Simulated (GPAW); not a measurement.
# Energy-loss spectra of PbS (Galena) at finite momentum

What would EELS show for PbS (Galena) at finite q? The cell comes from an older database entry, whose edges can differ from later determinations, mostly by under a per cent.

Calculated with GPAW 26.7.0; DFT, PBE, plane-wave PAW (GPAW data sets), scalar-relativistic, RPA, finite momentum transfer.

The database entry behind the starting cell differs from later determinations by our own check (about 0.1 % short), so it need not match the best structure at ambient conditions.

**1. Set-up**

It takes space group Fm-3m (No. 225, cubic). The conventional cell has a = 5.931 Å, b = 5.931 Å, c = 5.931 Å, α = 90.00°, β = 90.00°, γ = 90.00°. Nearest to Pb lie 6 S at 2.97 Å. S has 6 Pb at 2.97 Å nearest. Farther neighbours and most contacts between anions are not listed.

Coordinates:

```cif
data_structure
_symmetry_space_group_name_H-M 'Fm-3m'
_symmetry_Int_Tables_number 225
_cell_length_a 5.9315
_cell_length_b 5.9315
_cell_length_c 5.9315
_cell_angle_alpha 90.000
_cell_angle_beta 90.000
_cell_angle_gamma 90.000
_cell_volume 208.69
loop_
_atom_site_label
_atom_site_type_symbol
_atom_site_symmetry_multiplicity
_atom_site_Wyckoff_symbol
_atom_site_fract_x
_atom_site_fract_y
_atom_site_fract_z
_atom_site_occupancy
Pb1 Pb 4 a 0.00000 0.00000 0.00000 1
S1 S 4 b 0.50000 0.00000 0.00000 1
```

**2. Loss at finite momentum**

At finite momentum transfer the loss function −Im 1/ε shows plasmons and single-particle transitions.

File eels.py:

```python
import numpy as np
from gpaw.response.df import DielectricFunction

df = DielectricFunction('full.gpw', frequencies={'type': 'nonlinear', 'domega0': 0.03, 'omega2': 8},
                        ecut=50,
                        eta=0.15,
                        nbands=36,
                        txt='df.txt')
for i, q_c in enumerate([[0.1000000000, 0.0000000000, 0.0000000000], [0.2000000000, 0.0000000000, 0.0000000000], [0.3000000000, 0.0000000000, 0.0000000000], [0.4000000000, 0.0000000000, 0.0000000000]]):
    df.get_eels_spectrum(xc='RPA', q_c=np.array(q_c), filename=f'eels_{i}.csv')
```

The run is started by

```
$ OMP_NUM_THREADS=1 python eels.py
```

What it wrote:

```text
Using integrator: PointIntegrator
NonLinearFrequencyDescriptor(from 0.000 to 49.845 eV, 465 points)
Nonperiodic BCs:  [False False False]
Using integrator: PointIntegrator
NonLinearFrequencyDescriptor(from 0.000 to 49.845 eV, 465 points)
Nonperiodic BCs:  [False False False]

Calculating chi0 body with:
    Ground state adapter containing:
    Number of spins: 1
    Number of kpoints: 1000
    Number of irreducible kpoints: 47
    Number of completely occupied states: 10
    Number of partially occupied states: 10

    Linear response parametrization:
    q_c: [0.1, 0.0, 0.0]
    Number of frequency points: 465
    Planewave cutoff: 50.0
    Number of bands: 36
    Number of planewaves: 52
    Broadening (eta): 0.15

Integrating chi0 body.

Symmetries of q_c:
    Direct symmetries (Uq -> q): 6
    Indirect symmetries (TUq -> q): 0
In total 6 allowed symmetries.

220 groups of equivalent kpoints. 78.0% reduction.

Integral kind: spectral function
```

Elapsed: 73 s, on 1 thread of Arm Neoverse V1, shared host; peak memory 0.28 GiB.

Numbers from this step:

```
centre of weight of the strongest loss peak in the window : 15.32 eV
```

The loss function −Im 1/ε(q,E) has structure finer than the step of the table below, so its rows give means over 1 eV, whole bins alone (the curve runs from 0 to 28.2 eV). Peaks (eV: height): q = 0.18 Å⁻¹ 15.0: 2.21, 21.9: 1.48; q = 0.37 Å⁻¹ 8.9: 0.853, 15.9: 1.72, 21.9: 1.55; q = 0.55 Å⁻¹ 8.9: 0.953, 15.5: 1.33, 21.9: 1.58; q = 0.73 Å⁻¹ 9.0: 0.770, 22.3: 1.50.

The momentum lies along (-0.58, 0.58, 0.58); shown as far as the bands summed reach, 28 eV. Table of loss function −Im 1/ε(q,E) by energy loss; means over each step:

```
energy loss (eV)  q = 0.18 Å⁻¹  q = 0.37 Å⁻¹  q = 0.55 Å⁻¹  q = 0.73 Å⁻¹
               1       0.00865       0.00400       0.00220       0.00165
               2        0.0197        0.0158        0.0116       0.00690
               3        0.0308        0.0306        0.0288        0.0225
               4        0.0652        0.0445        0.0372        0.0379
               5         0.101        0.0785        0.0568        0.0529
               6         0.186         0.146        0.0991        0.0890
               7         0.298         0.234         0.179         0.131
               8         0.417         0.376         0.328         0.296
               9         0.551         0.742         0.797         0.715
              10         0.536         0.579         0.658         0.604
              11         0.683         0.572         0.505         0.506
              12         0.765         0.690         0.552         0.497
              13         0.786         0.768         0.685         0.565
              14          1.29          1.08         0.919         0.738
              15          2.00          1.59          1.21         0.934
              16          1.78          1.62          1.27         0.936
              17          1.01          1.19          1.19         0.971
              18         0.656         0.738         0.849         0.900
              19         0.770         0.867         0.954         0.945
              20         0.995         0.966         0.980          1.04
              21          1.02          1.02          1.05          1.09
              22          1.35          1.42          1.48          1.46
              23         0.821         0.926          1.10          1.34
              24         0.619         0.714         0.852          1.03
              25         0.533         0.590         0.658         0.735
              26         0.509         0.525         0.563         0.616
              27         0.546         0.535         0.530         0.558
```

**3. Summary of results**

* centre of weight of the strongest loss peak in the window (loss at finite momentum, q = 0.18 per Å): 15.3 eV

At q = 0.18 Å⁻¹ the loss function has distinct maxima near 8.7 eV, 15.0 eV, 19.9 eV and 21.9 eV. Heights and fine structure depend on the k-mesh and the broadening typed. Spin-orbit coupling is left out although heavy atoms are present. The window ends at 28 eV, and stronger loss can lie above it. Excitons are missing, and the PBE gap sets the onset of loss too low as a rule.

[Machine, clock and banner lines and Python warnings are left out of the logs.]

[Logs are printed without paths, hosts, clocks, repeated set-up lines and the standing remarks that a program may print on its own settings, such as how far it seeks lower states.]

[Hosts, paths, dates, database ids (printed as entryN), source tags and the programs' standing remarks are cut or masked in the printed files.]
